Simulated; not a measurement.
**Si3N4 (P6_3/m): C_N, q = 0**

Aim: the structure, spin and electronic states of C_N in Si3N4 (P6_3/m) with charge 0. The model is a cell of 126 host atoms with 1 N taken out and 1 C put in.

Calculated with an electronic-structure code; plane-wave PAW DFT, PBEsol; relaxation and single points of a defect supercell.

**1. The starting structure**

The cell holds 126 atoms: 54 Si, 71 N and 1 C. Cell: a = 13.206 Å, b = 13.206 Å, c = 8.731 Å, α = 90.0°, β = 90.0°, γ = 120.0°. It derives from Si3N4 (space group P6_3/m). Nearest the centre at fractional (0.576, 0.453, 0.583): C83 at 0.00 Å, Si101 at 1.74 Å, Si59 at 1.74 Å, Si56 at 1.74 Å, N62 at 2.78 Å, N123 at 2.82 Å, N81 at 2.82 Å, N116 at 2.82 Å.

Screening for the image-charge correction: ε∞ = (4.29, 4.29, 4.37), ε0 = (8.29, 8.29, 8.25), from a response run on this crystal (DFPT, PBEsol) at that run's own cell.

The cell's shortest repeat is 8.7 Å.

Spin is on, and the cell's moment is fixed at 1 μB.

**2. Geometry, PBEsol**

Random displacements of about 0.05 Å break the site symmetry at the start, so that the relaxation can reach a distorted minimum if there is one. Forces are taken at one point at (¼, ¼, ¼). The electron count is odd, so at least one spin is unpaired; this run locks the moment at 1 μB.

The input, q0_M1.relax/input.yaml:

```yaml
crystal:
  lattice:
    - [11.43668588, 6.60297367, 0.0]
    - [-11.43668588, 6.60297367, 0.0]
    - [0.0, 0.0, 8.73076733]
  atoms:
    - { symbol: Si, position: [0.01950046, 0.80655545, 0.25] }
    - { symbol: Si, position: [0.3528338, 0.47322211, 0.25] }
    - { symbol: Si, position: [0.68616713, 0.13988878, 0.25] }
    - { symbol: Si, position: [0.21294502, 0.01950046, 0.08333333] }
    - { symbol: Si, position: [0.54627835, 0.68616713, 0.08333333] }
    - { symbol: Si, position: [0.87961168, 0.3528338, 0.08333333] }
    - { symbol: Si, position: [0.13988878, 0.45372165, 0.08333333] }
    - { symbol: Si, position: [0.47322211, 0.12038832, 0.08333333] }
    - { symbol: Si, position: [0.80655545, 0.78705498, 0.08333333] }
    - { symbol: Si, position: [0.19344455, 0.21294502, 0.25] }
    - { symbol: Si, position: [0.52677789, 0.87961168, 0.25] }
    - { symbol: Si, position: [0.86011122, 0.54627835, 0.25] }
    - { symbol: Si, position: [0.12038832, 0.6471662, 0.25] }
    - { symbol: Si, position: [0.45372165, 0.31383287, 0.25] }
    - { symbol: Si, position: [0.78705498, 0.98049954, 0.25] }
    - { symbol: Si, position: [0.31383287, 0.86011122, 0.08333333] }
    - { symbol: Si, position: [0.6471662, 0.52677789, 0.08333333] }
    - { symbol: Si, position: [0.98049954, 0.19344455, 0.08333333] }
    - { symbol: "N", position: [0.0, 0.66666667, 0.25] }
    - { symbol: "N", position: [0.33333333, 0.33333333, 0.25] }
    - { symbol: "N", position: [0.66666667, 0.0, 0.25] }
    - { symbol: "N", position: [0.0, 0.33333333, 0.08333333] }
    - { symbol: "N", position: [0.33333333, 0.0, 0.08333333] }
    - { symbol: "N", position: [0.66666667, 0.66666667, 0.08333333] }
    - { symbol: "N", position: [0.21345843, 0.45653274, 0.25] }
    - { symbol: "N", position: [0.54679176, 0.12319941, 0.25] }
    - { symbol: "N", position: [0.8801251, 0.78986608, 0.25] }
    - { symbol: "N", position: [0.09025902, 0.8801251, 0.08333333] }
    - { symbol: "N", position: [0.42359235, 0.54679176, 0.08333333] }
    - { symbol: "N", position: [0.75692569, 0.21345843, 0.08333333] }
    - { symbol: "N", position: [0.12319941, 0.57640765, 0.08333333] }
    - { symbol: "N", position: [0.45653274, 0.24307431, 0.08333333] }
    - { symbol: "N", position: [0.78986608, 0.90974098, 0.08333333] }
    - { symbol: "N", position: [0.21013392, 0.09025902, 0.25] }
    - { symbol: "N", position: [0.54346726, 0.75692569, 0.25] }
    - { symbol: "N", position: [0.87680059, 0.42359235, 0.25] }
    - { symbol: "N", position: [0.1198749, 0.21013392, 0.08333333] }
    - { symbol: "N", position: [0.45320824, 0.87680059, 0.08333333] }
    - { symbol: "N", position: [0.78654157, 0.54346726, 0.08333333] }
    - { symbol: "N", position: [0.24307431, 0.78654157, 0.25] }
    - { symbol: "N", position: [0.57640765, 0.45320824, 0.25] }
    - { symbol: "N", position: [0.90974098, 0.1198749, 0.25] }
    - { symbol: Si, position: [0.01950046, 0.80655545, 0.58333333] }
    - { symbol: Si, position: [0.3528338, 0.47322211, 0.58333333] }
    - { symbol: Si, position: [0.68616713, 0.13988878, 0.58333333] }
    - { symbol: Si, position: [0.21294502, 0.01950046, 0.41666667] }
    - { symbol: Si, position: [0.54627835, 0.68616713, 0.41666667] }
    - { symbol: Si, position: [0.87961168, 0.3528338, 0.41666667] }
    - { symbol: Si, position: [0.13988878, 0.45372165, 0.41666667] }
    - { symbol: Si, position: [0.47322211, 0.12038832, 0.41666667] }
    - { symbol: Si, position: [0.80655545, 0.78705498, 0.41666667] }
    - { symbol: Si, position: [0.19344455, 0.21294502, 0.58333333] }
    - { symbol: Si, position: [0.52677789, 0.87961168, 0.58333333] }
    - { symbol: Si, position: [0.86011122, 0.54627835, 0.58333333] }
    - { symbol: Si, position: [0.12038832, 0.6471662, 0.58333333] }
    - { symbol: Si, position: [0.45372165, 0.31383287, 0.58333333] }
    - { symbol: Si, position: [0.78705498, 0.98049954, 0.58333333] }
    - { symbol: Si, position: [0.31383287, 0.86011122, 0.41666667] }
    - { symbol: Si, position: [0.6471662, 0.52677789, 0.41666667] }
    - { symbol: Si, position: [0.98049954, 0.19344455, 0.41666667] }
    - { symbol: "N", position: [0.0, 0.66666667, 0.58333333] }
    - { symbol: "N", position: [0.33333333, 0.33333333, 0.58333333] }
    - { symbol: "N", position: [0.66666667, 0.0, 0.58333333] }
    - { symbol: "N", position: [0.0, 0.33333333, 0.41666667] }
    - { symbol: "N", position: [0.33333333, 0.0, 0.41666667] }
    - { symbol: "N", position: [0.66666667, 0.66666667, 0.41666667] }
    - { symbol: "N", position: [0.21345843, 0.45653274, 0.58333333] }
    - { symbol: "N", position: [0.54679176, 0.12319941, 0.58333333] }
    - { symbol: "N", position: [0.8801251, 0.78986608, 0.58333333] }
    - { symbol: "N", position: [0.09025902, 0.8801251, 0.41666667] }
    - { symbol: "N", position: [0.42359235, 0.54679176, 0.41666667] }
    - { symbol: "N", position: [0.75692569, 0.21345843, 0.41666667] }
    - { symbol: "N", position: [0.12319941, 0.57640765, 0.41666667] }
    - { symbol: "N", position: [0.45653274, 0.24307431, 0.41666667] }
    - { symbol: "N", position: [0.78986608, 0.90974098, 0.41666667] }
    - { symbol: "N", position: [0.21013392, 0.09025902, 0.58333333] }
    - { symbol: "N", position: [0.54346726, 0.75692569, 0.58333333] }
    - { symbol: "N", position: [0.87680059, 0.42359235, 0.58333333] }
    - { symbol: "N", position: [0.1198749, 0.21013392, 0.41666667] }
    - { symbol: "N", position: [0.45320824, 0.87680059, 0.41666667] }
    - { symbol: "N", position: [0.78654157, 0.54346726, 0.41666667] }
    - { symbol: "N", position: [0.24307431, 0.78654157, 0.58333333] }
    - { symbol: C, position: [0.57640765, 0.45320824, 0.58333333] }
    - { symbol: "N", position: [0.90974098, 0.1198749, 0.58333333] }
    - { symbol: Si, position: [0.01950046, 0.80655545, 0.91666667] }
    - { symbol: Si, position: [0.3528338, 0.47322211, 0.91666667] }
    - { symbol: Si, position: [0.68616713, 0.13988878, 0.91666667] }
    - { symbol: Si, position: [0.21294502, 0.01950046, 0.75] }
    - { symbol: Si, position: [0.54627835, 0.68616713, 0.75] }
    - { symbol: Si, position: [0.87961168, 0.3528338, 0.75] }
    - { symbol: Si, position: [0.13988878, 0.45372165, 0.75] }
    - { symbol: Si, position: [0.47322211, 0.12038832, 0.75] }
    - { symbol: Si, position: [0.80655545, 0.78705498, 0.75] }
    - { symbol: Si, position: [0.19344455, 0.21294502, 0.91666667] }
    - { symbol: Si, position: [0.52677789, 0.87961168, 0.91666667] }
    - { symbol: Si, position: [0.86011122, 0.54627835, 0.91666667] }
    - { symbol: Si, position: [0.12038832, 0.6471662, 0.91666667] }
    - { symbol: Si, position: [0.45372165, 0.31383287, 0.91666667] }
    - { symbol: Si, position: [0.78705498, 0.98049954, 0.91666667] }
    - { symbol: Si, position: [0.31383287, 0.86011122, 0.75] }
    - { symbol: Si, position: [0.6471662, 0.52677789, 0.75] }
    - { symbol: Si, position: [0.98049954, 0.19344455, 0.75] }
    - { symbol: "N", position: [0.0, 0.66666667, 0.91666667] }
    - { symbol: "N", position: [0.33333333, 0.33333333, 0.91666667] }
    - { symbol: "N", position: [0.66666667, 0.0, 0.91666667] }
    - { symbol: "N", position: [0.0, 0.33333333, 0.75] }
    - { symbol: "N", position: [0.33333333, 0.0, 0.75] }
    - { symbol: "N", position: [0.66666667, 0.66666667, 0.75] }
    - { symbol: "N", position: [0.21345843, 0.45653274, 0.91666667] }
    - { symbol: "N", position: [0.54679176, 0.12319941, 0.91666667] }
    - { symbol: "N", position: [0.8801251, 0.78986608, 0.91666667] }
    - { symbol: "N", position: [0.09025902, 0.8801251, 0.75] }
    - { symbol: "N", position: [0.42359235, 0.54679176, 0.75] }
    - { symbol: "N", position: [0.75692569, 0.21345843, 0.75] }
    - { symbol: "N", position: [0.12319941, 0.57640765, 0.75] }
    - { symbol: "N", position: [0.45653274, 0.24307431, 0.75] }
    - { symbol: "N", position: [0.78986608, 0.90974098, 0.75] }
    - { symbol: "N", position: [0.21013392, 0.09025902, 0.91666667] }
    - { symbol: "N", position: [0.54346726, 0.75692569, 0.91666667] }
    - { symbol: "N", position: [0.87680059, 0.42359235, 0.91666667] }
    - { symbol: "N", position: [0.1198749, 0.21013392, 0.75] }
    - { symbol: "N", position: [0.45320824, 0.87680059, 0.75] }
    - { symbol: "N", position: [0.78654157, 0.54346726, 0.75] }
    - { symbol: "N", position: [0.24307431, 0.78654157, 0.91666667] }
    - { symbol: "N", position: [0.57640765, 0.45320824, 0.91666667] }
    - { symbol: "N", position: [0.90974098, 0.1198749, 0.91666667] }
  host:
    repeats: [1, 1, 3]
    atoms:
      - { symbol: Si, position: [0.01950046, 0.80655545, 0.75] }
      - { symbol: Si, position: [0.3528338, 0.47322211, 0.75] }
      # ... 40 more atoms of the perfect host
basis:
  ecutwfc: 420
  xc_grid: 2
hamiltonian:
  xc: pbesol
  pseudopotentials: { kind: paw, paw: { folder: soft_1 }, xc_functional: pbe }
kpoints:
  mp_grid: { grid: [1, 1, 1], shift: [0.25, 0.25, 0.25] }
magnetization:
  spin_polarized: true
  initial_magnetization: 1
  spin_locking: { lock_magnetization: hard }
scf:
  occupations: { method: fixed }
  max_iter: 60
output:
  forces: true
  charged_corrections:
    epsilon: [4.29, 4.29, 4.37]
    static_epsilon: [8.29, 8.29, 8.25]
    defect_position: [0.576408, 0.453208, 0.583333]
relax:
  f_tol: 0.02
  max_steps: 80
  random_displacement: { amplitude: 0.05, seed: 4629 }
checkpoint:
  write: "../q0_M1.relax.run"
  compress: false
  write_wavefunctions: true
  write_every: 100000
```

Command:

```console
$ dft run input.yaml --threads 8 --pin off --max-ram 22609MiB --backend cpu --events-out ev --progress --plain --runs-dir out
```

Numbers of over 12 decimals in the logs are rounded to 6 here.

The program printed:

```text
[... repeated set-up lines and file paths are left out, and long positions are rounded to six places ...]
Engine: dft, aarch64-unknown-linux-gnu
Pseudopotentials: kind: paw
Pseudopotential: Si, paw, valence charge 4, recommended cutoff 420 eV (normal), soft_1/Si.paw
Pseudopotential: N, paw, valence charge 5, recommended cutoff 420 eV (normal), soft_1/N.paw
Pseudopotential: C, paw, valence charge 4, recommended cutoff 420 eV (normal), soft_1/C.paw
Functional definition: PBEsol
  exchange = pbesol_x
  correlation = pbesol_c
Crystal: 126 atoms, lattice volume = 1318.628 Å³
Basis set: ecut = 420 eV, 25805 PW (Γ), exchange–correlation on 180×180×120 points (8 copies of the dense FFT grid, shifted against one another)
Bands: 414, of which v1, the nominal top of the filled ones, is band 288 counted from 1 (287 counted from 0)
Symmetry: 1 space group operations
k-points: 1
Non-local potential: Si, projectors of the file, l = 0: 2, l = 1: 2, l = 2: 1
Non-local potential: N, projectors of the file, l = 0: 2, l = 1: 2, l = 2: 1
Non-local potential: C, projectors of the file, l = 0: 2, l = 1: 2, l = 2: 1
PAW form: soft (Blöchl's): semilocal exchange-correlation on the pseudo side does not see the compensation charge
PAW frozen core: Si, regenerated for the run's functional, and the local potential with it (the file was generated under x = pbe(κ = 0.804, μ = 0.219515), c = pbe(β = 0.066725))
PAW frozen core: N, regenerated for the run's functional, and the local potential with it (the file was generated under x = pbe(κ = 0.804, μ = 0.219515), c = pbe(β = 0.066725))
PAW frozen core: C, regenerated for the run's functional, and the local potential with it (the file was generated under x = pbe(κ = 0.804, μ = 0.219515), c = pbe(β = 0.066725))
PAW one-centre angular grid: Si, 110 points (default); XC on 64 Gauss nodes
PAW one-centre angular grid: N, 110 points (default); XC on 64 Gauss nodes
PAW one-centre angular grid: C, 110 points (default); XC on 64 Gauss nodes
Initial density: superposition of atomic densities (chi_scale 0.1, normalization cell, long waves kept (reshape's long-wave potential 0.17 eV rms))
Starting moments: Σ|m| = 1 μB on 126 of 126 sites
Initial wavefunctions: pseudopotential atomic-orbital guess
Functional: x = pbesol(κ = 0.804, μ = 0.123457), c = pbesol(β = 0.046)
SCF iter   1: F=—  HF=-60921.029125 eV  |F-HF|=—  |Δ(HF+E_count)|=         —  Δρ=7.43e-2 (↑7.43e-2 ↓7.37e-2)  dr2=3.12e2  dr2_m=4.44e-2  M=1.000 μB ∫|m|=1.010 μB  β_m=0.30  ethr=3.10e-3  ⟨swp⟩=7.0  Hψ=3286  notcnv=0  defer=246
preconditioner: auto → Resta (q_TF=auto, 2.376 Å⁻¹)  ε∞=3.6  [insulator: Δε(μ)=0.048 eV  Ē_g=15.328 eV  n_scr=282 (ndim 8)  ℏωp=24.5 eV  f_vac=0.009  ε∞_Penn≈3.6]
spin=Collinear: Resta preconditioning applied to the charge; magnetization (m = ρ↑ − ρ↓) channel mixes plain (no charge-response kernel on spin).
SCF iter   2: F=—  HF=-60846.479876 eV  |F-HF|=—  |Δ(HF+E_count)|=    7.45e1  Δρ=3.82e-2 (↑3.82e-2 ↓3.82e-2)  dr2=7.84e1  dr2_m=1.48e-1  M=1.000 μB ∫|m|=1.050 μB  β_m=0.44  ethr=3.10e-3  ⟨swp⟩=3.5  Hψ=1435  notcnv=0  defer=247
SCF iter   3: F=—  HF=-60824.429205 eV  |F-HF|=—  |Δ(HF+E_count)|=    2.21e1  Δρ=1.43e-2 (↑1.43e-2 ↓1.43e-2)  dr2=5.76e0  dr2_m=1.46e-2  M=1.000 μB ∫|m|=1.080 μB  β_m=0.62  ethr=3.10e-3  ⟨swp⟩=3.5  Hψ=1300  notcnv=0  defer=244
SCF iter   4: F=—  HF=-60823.646286 eV  |F-HF|=—  |Δ(HF+E_count)|=   7.83e-1  Δρ=5.19e-3 (↑4.19e-3 ↓5.19e-3)  dr2=1.33e0  dr2_m=1.54e-2  M=1.000 μB ∫|m|=1.080 μB  β_m=0.58  ethr=1.00e-3  ⟨swp⟩=3.0  Hψ=1160  notcnv=0  defer=247
SCF iter   5: F=—  HF=-60823.463402 eV  |F-HF|=—  |Δ(HF+E_count)|=   1.83e-1  Δρ=1.65e-3 (↑9.29e-4 ↓1.65e-3)  dr2=1.35e-1  dr2_m=4.50e-3  M=1.000 μB ∫|m|=1.077 μB  β_m=0.75  ethr=2.32e-4  ⟨swp⟩=2.5  Hψ=1156  notcnv=0  defer=249
SCF iter   6: F=—  HF=-60823.475495 eV  |F-HF|=—  |Δ(HF+E_count)|=   1.21e-2  Δρ=5.70e-4 (↑4.74e-4 ↓5.70e-4)  dr2=1.55e-2  dr2_m=5.30e-4  M=1.000 μB ∫|m|=1.073 μB  β_m=0.83  ethr=2.35e-5  ⟨swp⟩=4.0  Hψ=1245  notcnv=0  defer=249
SCF iter   7: F=—  HF=-60823.484290 eV  |F-HF|=—  |Δ(HF+E_count)|=   8.79e-3  Δρ=2.74e-4 (↑2.51e-4 ↓2.74e-4)  dr2=4.18e-3  dr2_m=1.18e-5  M=1.000 μB ∫|m|=1.074 μB  β_m=0.78  ethr=2.69e-6  ⟨swp⟩=3.0  Hψ=1210  notcnv=0  defer=249
SCF iter   8: F=—  HF=-60823.484956 eV  |F-HF|=—  |Δ(HF+E_count)|=   6.66e-4  Δρ=1.15e-4 (↑5.60e-5 ↓1.15e-4)  dr2=5.06e-4  dr2_m=2.59e-5  M=1.000 μB ∫|m|=1.075 μB  β_m=0.89  ethr=7.26e-7  ⟨swp⟩=2.0  Hψ=1160  notcnv=0  defer=249
SCF iter   9: F=—  HF=-60823.485370 eV  |F-HF|=—  |Δ(HF+E_count)|=   4.14e-4  Δρ=4.42e-5 (↑3.15e-5 ↓4.42e-5)  dr2=8.00e-5  dr2_m=4.98e-6  M=1.000 μB ∫|m|=1.074 μB  β_m=0.89  ethr=8.80e-8  ⟨swp⟩=2.0  Hψ=1018  notcnv=0  defer=249
SCF iter  10: F=—  HF=-60823.485414 eV  |F-HF|=—  |Δ(HF+E_count)|=   4.45e-5  Δρ=1.67e-5 (↑1.67e-5 ↓1.57e-5)  dr2=1.18e-5  dr2_m=4.10e-7  M=1.000 μB ∫|m|=1.074 μB  β_m=0.82  ethr=1.39e-8  ⟨swp⟩=2.0  Hψ=1160  notcnv=0  defer=249
SCF iter  11: F=-60823.485415 eV  HF=-60823.485415 eV  |F-HF|=8.47e-8  |Δ(HF+E_count)|=   9.75e-7  Δρ=3.55e-6 (↑3.55e-6 ↓3.51e-6)  dr2=5.02e-7  dr2_m=2.42e-8  M=1.000 μB ∫|m|=1.074 μB  ethr=1.74e-9  ⟨swp⟩=3.5  Hψ=1972  notcnv=0
SCF 1 converged in 11 iterations: F = -60823.485415 eV  dr2 = 5.02e-7
  greatest PAW one-centre occupation: 0.797 electrons in one spin orbital (limit 2), on the N atom at site 124 (counted from 0), in its partial waves of l = 0
relax step   1: F+E_penalty+E_count = -60823.48541499 eV  Δ(F+E_penalty+E_count) = +0.000e0 eV  max|allowed force component| = 3.316e0 eV/Å  Δτ_max = 0.0000 Å  (11 SCF iters, dr2 threshold 1.00e-5 eV, accepted)
[...]
relax step   2: F+E_penalty+E_count = -60826.97535080 eV  Δ(F+E_penalty+E_count) = -3.490e0 eV  max|allowed force component| = 2.026e0 eV/Å  Δτ_max = 0.0525 Å  (6 SCF iters, dr2 threshold 1.00e-4 eV, accepted)
relax step   3: F+E_penalty+E_count = -60828.76686684 eV  Δ(F+E_penalty+E_count) = -1.792e0 eV  max|allowed force component| = 1.914e-1 eV/Å  Δτ_max = 0.0482 Å  (6 SCF iters, dr2 threshold 1.00e-4 eV, accepted)
relax step   4: F+E_penalty+E_count = -60828.77769089 eV  Δ(F+E_penalty+E_count) = -1.082e-2 eV  max|allowed force component| = 1.136e-1 eV/Å  Δτ_max = 0.0203 Å  (6 SCF iters, dr2 threshold 2.29e-6 eV, accepted)
relax step   5: F+E_penalty+E_count = -60828.77906467 eV  Δ(F+E_penalty+E_count) = -1.374e-3 eV  max|allowed force component| = 1.660e-2 eV/Å  Δτ_max = 0.0161 Å  (6 SCF iters, dr2 threshold 8.07e-7 eV, accepted)
[...]
relax step   6: F+E_penalty+E_count = -60828.77906468 eV  Δ(F+E_penalty+E_count) = -1.003e-8 eV  max|allowed force component| = 1.660e-2 eV/Å  Δτ_max = 0.0000 Å  (3 SCF iters, accepted)
NSCF: frozen V_eff on 1 k-points
the band table was solved once a step of the walk had ended and its energy, with any forces and stress, was formed, with the checks that follow a solve (4375 applications of the Hamiltonian). They found nothing against the state; [...]
SCF converged after 3 iterations
Magnetization: 1.0000 μB (288.0000 up, 287.0000 down)
Absolute magnetization: 1.0755 μB (∫|ρ↑−ρ↓|, with the PAW one-centre terms)
Spin contamination: 0.0025 ħ² per cell (⟨S²⟩ above its minimum at these occupations)
Per-site moments (μB) at R_I (Å): [(3.722466769847443e-5, 0.714695), (8.858500481241905e-5, 0.713891), (-2.997723760246918e-7, 0.714921), [... 123 left out ...]
Free energy (F): -60828.779065 eV
Harris-Foulkes:  -60828.779065 eV  (|F-HF|=2.63e-9)
Internal energy: -60828.779065 eV  (E = F + TS)
E sigma→0 (E₀):  -60828.779065 eV
Fermi energy:    7.993124 (↑ 7.993124, ↓ 7.886117) eV
--- Per-component energies (eV) ---
  E_band       = 487.873783
  E_kinetic    = 11912.016677
  E_local      = -18176.888848  (includes V_loc(G=0)·N_el)
  E_nonlocal   = 3662.828294
  E_hartree    = 6395.979046
  E_xc         = -7363.364997
  E_vxc        = -8116.416815  (∫ρ·V_xc dr)
  E_paw        = -35768.084278  (= ΣΔE_a)
  E_vpaw       = -1585.687455  (= ΣTr[D̂ρ^β])
  E_aug_tail   = 0.063720  (compensation charges beyond the density's cutoff)
  E_ewald      = -21495.049073
  E_core_change = 3.720394  (= ΣΔE_core)
  E_smearing   = -0.000000  (= −TS)
  E_closure    = 0.000000  (closes the sum)
  Σ components = -60828.779065   (vs F -60828.779065, Δ=0.00e0)
--- Forces (eV/Å), atoms counted from 1 ---
  atom   1  Si     0.00137751     0.00109679     0.00024914
  atom   2  Si    -0.00083686     0.00646215     0.00404733
  [... 53 atoms left out ...]
  atom  56  Si    -0.00569926     0.01660057    -0.00025565
  [... 2 atoms left out ...]
  atom  59  Si     0.00028323    -0.00361883    -0.00735766
  [... 2 atoms left out ...]
  atom  62  N     -0.00070481    -0.01029206     0.00029631
  [... 11 atoms left out ...]
  atom  74  N     -0.00043618    -0.00190026    -0.00108192
  [... 6 atoms left out ...]
  atom  81  N      0.00473678     0.00432135    -0.00164203
  [... 1 atom left out ...]
  atom  83  C      0.00845498    -0.01101675     0.00024760
  [... 17 atoms left out ...]
  atom 101  Si     0.00018602    -0.00591618     0.00648025
  [... 6 atoms left out ...]
  atom 108  N     -0.00173442     0.00485348     0.00264420
  [... 7 atoms left out ...]
  atom 116  N      0.00001674    -0.00283138     0.00135328
  [... 6 atoms left out ...]
  atom 123  N      0.00437694     0.00428621     0.00165830
  [... 3 atoms left out ...]
  max |Σ_I F_I| component: 3.17e-5 eV/Å
--- Band table (eV) ---
  k-point 0 ↑: bands = ["-9.8327", "-9.6766", "-9.6327", "-9.1980", [... 406 left out ...] "17.1636", "17.1827", "17.1953", "17.2038"]
  k-point 0 ↓: bands = ["-9.8295", "-9.6751", "-9.6255", "-9.1949", [... 406 left out ...] "17.1710", "17.1870", "17.2020", "17.2138"]
--- Relaxed structure (6 steps of the walk, 6 accepted, 0 SCFs on fresh bases) ---
  F+E_penalty+E_count = -60828.77906468 eV   max|allowed force component| = 1.660e-2 eV/Å
  atoms:
    - { symbol: Si, position: [0.020300, 0.807124, 0.249924] }
    - { symbol: Si, position: [0.353495, 0.473187, 0.249964] }
    [... 53 atoms left out ...]
    - { symbol: Si, position: [0.446960, 0.308623, 0.583403] }
    [... 2 atoms left out ...]
    - { symbol: Si, position: [0.649284, 0.529641, 0.411831] }
    [... 2 atoms left out ...]
    - { symbol: N, position: [0.328950, 0.331244, 0.583409] }
    [... 11 atoms left out ...]
    - { symbol: N, position: [0.453501, 0.240180, 0.415613] }
    [... 6 atoms left out ...]
    - { symbol: N, position: [0.788474, 0.545317, 0.415546] }
    [... 1 atom left out ...]
    - { symbol: C, position: [0.574137, 0.453526, 0.583398] }
    [... 17 atoms left out ...]
    - { symbol: Si, position: [0.649288, 0.529649, 0.754960] }
    [... 6 atoms left out ...]
    - { symbol: N, position: [0.668123, 0.669428, 0.753324] }
    [... 7 atoms left out ...]
    - { symbol: N, position: [0.453484, 0.240170, 0.751178] }
    [... 6 atoms left out ...]
    - { symbol: N, position: [0.788484, 0.545342, 0.751253] }
    [... 3 atoms left out ...]
```

It took 3.4 min on 8 threads of Arm Neoverse V2, shared host; peak memory 5.6 GiB.

(Continued in part 2 of 2.)

[Logs are printed without paths, hosts, clocks, repeated set-up lines and the standing remarks that a program may print on its own settings, such as how far it seeks lower states.]

[Hosts, paths, dates, database ids (printed as entryN), source tags and the programs' standing remarks are cut or masked in the printed files.]

[A defect's name tells the site on which it was built; relaxed atoms can leave that site.]

[For some hosts the program warned that the k-mesh of the response run may be too coarse for force constants and the static dielectric constant; such warnings are not shown here.]
